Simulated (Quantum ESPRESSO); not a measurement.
# BP (P6_3mc): phonons by level of theory, part 2 of 2

Aim: how far do the phonons of BP (P6_3mc) hang on the functional and the potentials?

Quantum ESPRESSO 7.5; DFT LDA, scalar-relativistic, plane waves, PseudoDojo norm-conserving pseudopotentials.

So far, highest optical zone-centre mode (no LO-TO term) (cm⁻¹): step 6 (zone-centre analysis) 818; step 13 (Wu-Cohen GBRV ultrasoft, cell volume +2.3 %, cutoff 40 Ry) 806.

## Step 16: Relaxation, vdW-DF-cx, GBRV ultrasoft

The potential files stay those of the level before; they were made for another functional, which input_dft overrides.

This step: DFT vdW-DF-cx, scalar-relativistic, plane waves, GBRV ultrasoft pseudopotentials (Quantum ESPRESSO 7.5).

Contents of relax.in:

```
&control
   calculation = 'vc-relax'
   prefix = 'x'
   outdir = './tmp'
   pseudo_dir = './pseudo'
   tprnfor = .true.
   tstress = .true.
   forc_conv_thr = 2.0d-05
   etot_conv_thr = 1.0d-07
   nstep = 40
/
&system
   ibrav = 4
   celldm(1) = 5.96410117
   celldm(3) = 1.65936338
   nat = 4
   ntyp = 2
   ecutwfc = 48
   ecutrho = 288.0
   input_dft = 'vdw-df-cx'
   occupations = 'fixed'
   nbnd = 10
/
&electrons
   conv_thr = 1.0d-11
   mixing_beta = 0.7
   electron_maxstep = 100
/
&ions
/
&cell
   press_conv_thr = 0.2
/
ATOMIC_SPECIES
 B      10.8100  B.upf
 P      30.9738  P.upf
ATOMIC_POSITIONS crystal
 B      0.666666667   0.333333333   0.500458734
 B      0.333333333   0.666666667   0.000458734
 P      0.666666667   0.333333333   0.874541266
 P      0.333333333   0.666666667   0.374541266
K_POINTS automatic
 9 9 6 0 0 0
```

Started as:

```console
OMP_NUM_THREADS=1 mpirun -n 8 pw.x -nk 8 -in relax.in > relax.out
```

Elapsed: 35 s, on 8 MPI ranks of Arm Neoverse V2, shared host; 4.6 min of CPU time.

The steps of the relaxation:

```
step  energy less that of the first step (eV)  largest force (eV/Å)  pressure (GPa)  volume (Å³)
   1                                   0.0000                0.0233            4.99        45.18
   2                                  -0.0195                0.0082            0.49        46.33
   3                                  -0.0197                0.0021            0.02        46.47
   4                                  -0.0197                0.0009            0.00        46.47
   5                                  -0.0197                0.0004            0.00        46.47
   6                                  -0.0200                0.0004           -0.01        46.47
```

```
conventional cell, symmetrised  before  after  change
                         a (Å)   3.156  3.186  +0.9 %
                         b (Å)   3.156  3.186  +0.9 %
                         c (Å)   5.237  5.287  +1.0 %
              volume (Å³/atom)   11.29  11.62  +2.9 %
```

The relaxed structure:

```
CELL_PARAMETERS angstrom
3.18573 0.00000 0.00000
-1.59286 2.75892 0.00000
0.00000 0.00000 5.28734
ATOMIC_POSITIONS crystal
B 0.66667 0.33333 0.50050
B 0.33333 0.66667 0.00050
P 0.66667 0.33333 0.87450
P 0.33333 0.66667 0.37450
```

Numbers from this step:

```
volume per atom   : 11.62 Å³
pressure          : -0.006000 GPa
gap on the k-mesh : 0.9477 eV
```

The volume changes by +2.9 % from the cell with which this run began.

## Step 17: Ground state, vdW-DF-cx, GBRV ultrasoft

Contents of scf.in:

```
&control
   calculation = 'scf'
   prefix = 'x'
   outdir = './tmp'
   pseudo_dir = './pseudo'
   tprnfor = .true.
   tstress = .true.
/
&system
   ibrav = 4
   celldm(1) = 6.02015404
   celldm(3) = 1.65969499
   nat = 4
   ntyp = 2
   ecutwfc = 40.0
   ecutrho = 240.0
   input_dft = 'vdw-df-cx'
   occupations = 'fixed'
   nbnd = 10
/
&electrons
   conv_thr = 1.0d-12
   mixing_beta = 0.7
   electron_maxstep = 100
/
ATOMIC_SPECIES
 B      10.8100  B.upf
 P      30.9738  P.upf
ATOMIC_POSITIONS crystal
 B      0.666666667   0.333333333   0.500502152
 B      0.333333333   0.666666667   0.000502152
 P      0.666666667   0.333333333   0.874497848
 P      0.333333333   0.666666667   0.374497848
K_POINTS automatic
 9 9 6 0 0 0
```

Started as:

```console
OMP_NUM_THREADS=1 mpirun -n 8 pw.x -nk 8 -in scf.in > scf.out
```

Run time: 12 s. Hardware: 8 MPI ranks; 91 s of CPU time.

Read from the output:

| Item | Value |
| --- | --- |
| pressure | 0.01067 GPa |
| gap on the k-mesh | 0.9476 eV |

## Step 18: Linear response at Γ, vdW-DF-cx, GBRV ultrasoft

It starts from a fresh copy of the ground state of step 17.

Contents of ph.in:

```
phonons
&inputph
   prefix = 'x'
   outdir = './tmp'
   fildyn = 'g.dyn'
   tr2_ph = 1.0d-18
   epsil = .true.
/
0.000000000000 0.000000000000 0.000000000000
```

Started as:

```console
OMP_NUM_THREADS=1 mpirun -n 8 ph.x -nk 8 -in ph.in > ph.out
```

Run time: 1.7 min. Hardware: 8 MPI ranks; 14 min of CPU time.

Read from the output:

| Property | Result |
| --- | --- |
| miss of the charge sum rule | 0.06652 e |
| largest acoustic frequency at the zone centre before the sum rule | 15.4 cm⁻¹ |
| highest optical zone-centre mode (no LO-TO term) | 803.7 cm⁻¹ |
| lowest optical zone-centre mode | 209.8 cm⁻¹ |
| mean high-frequency dielectric constant | 9.283 |
| largest Born charge in size (third of the trace) | 0.5566 e |

Born charge (rows field, columns displacement), before the sum rule (e), principal values of the symmetric part by kind of site:

```
atom  atoms with these values      low   middle     high     mean
  B1                        2  -0.5628  -0.5628  -0.5441  -0.5566
  P3                        2   0.5295   0.5295   0.5449   0.5346
```

In full for P3:

```
0.5295 0.0000 0.0000
0.0000 0.5295 0.0000
0.0000 0.0000 0.5449
```

The acoustic modes at Γ come out as far as 15.4 cm⁻¹ from zero, where they should vanish, a sizeable error of basis and grid or of the response kernel of this functional; the Born charges miss their sum rule by 0.067 e, too much: mesh or cutoff is short for the field response.

## Step 19: Zone-centre analysis, vdW-DF-cx, GBRV ultrasoft

Contents of dynmat.in:

```
&input
   fildyn = 'g.dyn'
   asr = 'crystal'
   fileig = 'dynmat.eig'
   lperm = .true.
/
```

Started as:

```console
dynmat.x -in dynmat.in > dynmat.out
```

Wall time 0.47 s (1 thread).

Numbers from this step:

| Quantity | Value |
| --- | --- |
| mean static dielectric constant | 9.406 |

Unit eigenvectors of the mass-weighted matrix after the sum rule; no LO-TO term. The modes at Γ (shares of kinetic energy by element, %):

```
mode  frequency (cm⁻¹)  symmetry  B %  P %
   1               0.0  acoustic   26   74
   2               0.0  acoustic   26   74
   3               0.0  acoustic   26   74
   4             209.8        E2   24   76
   5             209.8        E2   24   76
   6             513.2        B1    0  100
   7             758.2        B1  100    0
   8             764.2        E2   76   24
   9             764.2        E2   76   24
  10             795.2        A1   74   26
  11             803.7        E1   74   26
  12             803.7        E1   74   26
```

With vdW-DF-cx and GBRV ultrasoft the highest optical mode lies at 804 cm⁻¹, -1.8 % from the first level, in a cell 2.9 % larger.

## Step 20: A frozen mode, vdW-DF-cx, GBRV ultrasoft

Contents of frozen.in:

```
&control
   calculation = 'scf'
   prefix = 'x'
   outdir = './tmp'
   pseudo_dir = './pseudo'
   tprnfor = .true.
/
&system
   ibrav = 4
   celldm(1) = 6.02015404
   celldm(3) = 1.65969499
   nat = 4
   ntyp = 2
   ecutwfc = 40.0
   ecutrho = 240.0
   input_dft = 'vdw-df-cx'
   occupations = 'fixed'
   nbnd = 10
/
&electrons
   conv_thr = 1.0d-11
   mixing_beta = 0.7
   electron_maxstep = 100
/
ATOMIC_SPECIES
 B      10.8100  B.upf
 P      30.9738  P.upf
ATOMIC_POSITIONS crystal
 B      0.666693658   0.338770240   0.500502152
 B      0.333360325   0.672103573   0.000502152
 P      0.666657463   0.331435949   0.874497848
 P      0.333324129   0.664769282   0.374497848
K_POINTS automatic
 9 9 6 0 0 0
```

Started as:

```console
OMP_NUM_THREADS=1 mpirun -n 8 pw.x -nk 8 -in frozen.in > frozen.out
```

The job ended after 19 s (8 MPI ranks).

This step gave:

```yaml
gap_on_the_k_mesh: 0.9153 eV
frequency_from_the_forces: 803.8 cm⁻¹
frequency_from_linear_response: 803.7 cm⁻¹
```

The forces give 803.8 cm⁻¹ against 803.7 cm⁻¹ from linear response after the sum rule.

## Step 21: Check by a frozen phonon, vdW-DF-cx, GBRV ultrasoft

Edit frozen.in of step 20 so:

```diff
@@ -28,6 +28,6 @@
 ATOMIC_POSITIONS crystal
- B      0.666693658   0.338770240   0.500502152
- B      0.333360325   0.672103573   0.000502152
- P      0.666657463   0.331435949   0.874497848
- P      0.333324129   0.664769282   0.374497848
+ B      0.660427314   0.329783212   0.500502152
+ B      0.339572686   0.670216788   0.000502152
+ P      0.673247213   0.337077426   0.874497848
+ P      0.326752787   0.662922574   0.374497848
 K_POINTS automatic
```

Run time: 14 s. Hardware: 8 MPI ranks; 1.9 min of CPU time.

Read from the output:

```
gap on the k-mesh              : 0.9330 eV
frequency from the forces      : 210.2 cm⁻¹
frequency from linear response : 209.8 cm⁻¹
```

The forces give 210.2 cm⁻¹ against 209.8 cm⁻¹ from linear response after the sum rule.

## Step 22: Relaxation, LDA, JTH PAW

The potential files change with the level, under the same file names as before.

This step: DFT LDA, scalar-relativistic, plane waves, JTH PAW pseudopotentials (Quantum ESPRESSO 7.5).

Edit relax.in of step 16 so:

```diff
@@ -18,4 +18,3 @@
    ecutwfc = 48
-   ecutrho = 288.0
-   input_dft = 'vdw-df-cx'
+   ecutrho = 240.0
    occupations = 'fixed'
```

Started as:

```console
OMP_NUM_THREADS=1 mpirun -n 8 pw.x -nk 8 -in relax.in > relax.out
```

Run time: 8.4 s. Hardware: 8 MPI ranks.

Little changed from the start: no atom moved by 0.005 Å and no cell edge by 0.1 %.

Read from the output:

```
volume per atom   : 11.31 Å³
pressure          : 3.33e-4 GPa
gap on the k-mesh : 0.7832 eV
```

## Step 23: Ground state, LDA, JTH PAW

Contents of scf.in:

```
&control
   calculation = 'scf'
   prefix = 'x'
   outdir = './tmp'
   pseudo_dir = './pseudo'
   tprnfor = .true.
   tstress = .true.
/
&system
   ibrav = 4
   celldm(1) = 5.96691895
   celldm(3) = 1.6593507
   nat = 4
   ntyp = 2
   ecutwfc = 40.0
   ecutrho = 200.0
   occupations = 'fixed'
   nbnd = 10
/
&electrons
   conv_thr = 1.0d-12
   mixing_beta = 0.7
   electron_maxstep = 100
/
ATOMIC_SPECIES
 B      10.8100  B.upf
 P      30.9738  P.upf
ATOMIC_POSITIONS crystal
 B      0.666666667   0.333333333   0.500466604
 B      0.333333333   0.666666667   0.000466604
 P      0.666666667   0.333333333   0.874533396
 P      0.333333333   0.666666667   0.374533396
K_POINTS automatic
 9 9 6 0 0 0
```

Started as:

```console
OMP_NUM_THREADS=1 mpirun -n 8 pw.x -nk 8 -in scf.in > scf.out
```

Elapsed: 2 s, on 8 MPI ranks; 15 s of CPU time.

Read from the output:

| Property | Result |
| --- | --- |
| pressure | -0.08467 GPa |
| gap on the k-mesh | 0.7848 eV |

## Step 24: Linear response at Γ, LDA, JTH PAW

It starts from a fresh copy of the ground state of step 23.

ph.in is that of step 18.

Started as:

```console
OMP_NUM_THREADS=1 mpirun -n 8 ph.x -nk 8 -in ph.in > ph.out
```

Run time: 34 s. Hardware: 8 MPI ranks.

Numbers from this step:

```
miss of the charge sum rule                                       : 0.06886 e
largest acoustic frequency at the zone centre before the sum rule : 0.63 cm⁻¹
highest optical zone-centre mode (no LO-TO term)                  : 819.3 cm⁻¹
lowest optical zone-centre mode                                   : 213.2 cm⁻¹
mean high-frequency dielectric constant                           : 9.257
largest Born charge in size (third of the trace)                  : 0.6633 e
```

Born charge (rows field, columns displacement), before the sum rule (e), principal values of the symmetric part by kind of site:

```
atom  atoms with these values      low   middle     high     mean
  B1                        2  -0.6668  -0.6668  -0.6564  -0.6633
  P3                        2   0.6324   0.6324   0.6577   0.6408
```

In full for B1:

```
-0.6668  0.0000  0.0000
 0.0000 -0.6668  0.0000
 0.0000  0.0000 -0.6564
```

The acoustic modes at Γ come out as far as 0.6 cm⁻¹ from zero, where they should vanish, a small numerical error; the Born charges miss their sum rule by 0.069 e, too much: mesh or cutoff is short for the field response.

## Step 25: Zone-centre analysis, LDA, JTH PAW

dynmat.in is that of step 19.

Started as:

```console
dynmat.x -in dynmat.in > dynmat.out
```

Run time: 0.47 s. Hardware: 1 thread.

Read from the output:

```
mean static dielectric constant : 9.430
```

Unit eigenvectors of the mass-weighted matrix after the sum rule; no LO-TO term. The modes at Γ (shares of kinetic energy by element, %):

```
mode  frequency (cm⁻¹)  symmetry  B %  P %
   1               0.0  acoustic   26   74
   2               0.0  acoustic   26   74
   3               0.0  acoustic   26   74
   4             213.2        E2   24   76
   5             213.2        E2   24   76
   6             520.2        B1    0  100
   7             776.4        B1  100    0
   8             781.4        E2   76   24
   9             781.4        E2   76   24
  10             808.5        A1   74   26
  11             819.3        E1   74   26
  12             819.3        E1   74   26
```

With LDA and JTH PAW the highest optical mode lies at 819 cm⁻¹, +0.1 % from the first level, in a cell 0.1 % larger.

## Step 26: All levels side by side

Crystal sum rule. Levels:

```
  functional                  potentials  ecutwfc (Ry)  k mesh  volume (Å³/atom)  pressure (GPa)  gap (eV)  optical mode 1 (cm⁻¹)  optical mode 2 (cm⁻¹)  optical mode 3 (cm⁻¹)  optical mode 4 (cm⁻¹)  optical mode 5 (cm⁻¹)  optical mode 6 (cm⁻¹)  optical mode 7 (cm⁻¹)  optical mode 8 (cm⁻¹)  optical mode 9 (cm⁻¹)  mean ε∞  CPU time (s)
         LDA  PseudoDojo norm-conserving            76   9x9x6             11.29           -0.05     0.796                    214                    214                  519.7                  775.4                  780.1                  780.1                  807.3                  818.1                  818.1    9.208         845.1
Wu-Cohen GGA              GBRV ultrasoft            40   9x9x6             11.56            0.02     0.854                  210.8                  210.8                  513.2                  761.5                  767.7                  767.7                  796.3                  806.2                  806.2    9.373         519.2
   vdW-DF-cx              GBRV ultrasoft            40   9x9x6             11.62            0.01     0.948                  209.8                  209.8                  513.2                  758.2                  764.2                  764.2                  795.1                  803.7                  803.7    9.283         910.9
         LDA                     JTH PAW            40   9x9x6             11.31           -0.08     0.785                  213.2                  213.2                  520.1                  776.4                  781.5                  781.5                  808.5                  819.3                  819.3    9.257         284.1
```

## Step 27: Summary of results

```json
{"space group after relaxation": "P6_3mc", "volume per atom": "11.3 Å³", "gap on the k-mesh": "0.796 eV", "highest optical zone-centre mode (no LO-TO term)": "818.1 cm⁻¹", "lowest optical zone-centre mode": "214.0 cm⁻¹", "highest mode moved by the LO-TO term (probably not converged in the k mesh)": "826.1 cm⁻¹", "mean high-frequency dielectric constant (probably not converged in the k mesh)": "9.21", "largest Born charge in size (third of the trace) (probably not converged in the k mesh)": "0.677 e", "mean static dielectric constant (probably not converged in the k mesh)": "9.39", "imaginary optical modes at the zone centre, first level (no q mesh in this session)": "none", "highest listed optical mode, LDA with PseudoDojo NC": "818.1 cm⁻¹", "highest listed optical mode, Wu-Cohen GGA with GBRV ultrasoft": "806.2 cm⁻¹", "highest listed optical mode, vdW-DF-cx with GBRV ultrasoft": "803.7 cm⁻¹", "highest listed optical mode, LDA with JTH PAW": "819.3 cm⁻¹"}
```

Counted from their means, the levels span 2.8 % in volume and 1.9 % in the highest listed mode. At the LDA level the optical modes of BP (P6_3mc) at the zone centre (no LO-TO term) run from 214 to 818 cm⁻¹. Along the directions run, the highest mode that the macroscopic field moves lies at 826 cm⁻¹. Lattice motion raises the mean dielectric constant from 9.208 to 9.390. The Born charges miss their sum rule by 0.069 e, a sign that the k mesh or the cutoff is short for the field response. ε∞, the Born charges and what follows from them are probably not converged in the k mesh. Of the 9 optical modes, 4 are Raman active alone, 2 are silent and 3 are both infrared and Raman active. These are harmonic frequencies at zero temperature: anharmonic shifts and linewidths and thermal expansion are left out. The structure comes from a database and need not be the phase that is stable at ambient conditions.

[Host names and launcher messages were left out of these logs when they were recorded.]

[Logs are printed without paths, hosts, clocks, repeated set-up lines and the standing remarks that a program may print on its own settings, such as how far it seeks lower states.]

[Hosts, paths, dates, database ids (printed as entryN), source tags and the programs' standing remarks are cut or masked in the printed files.]
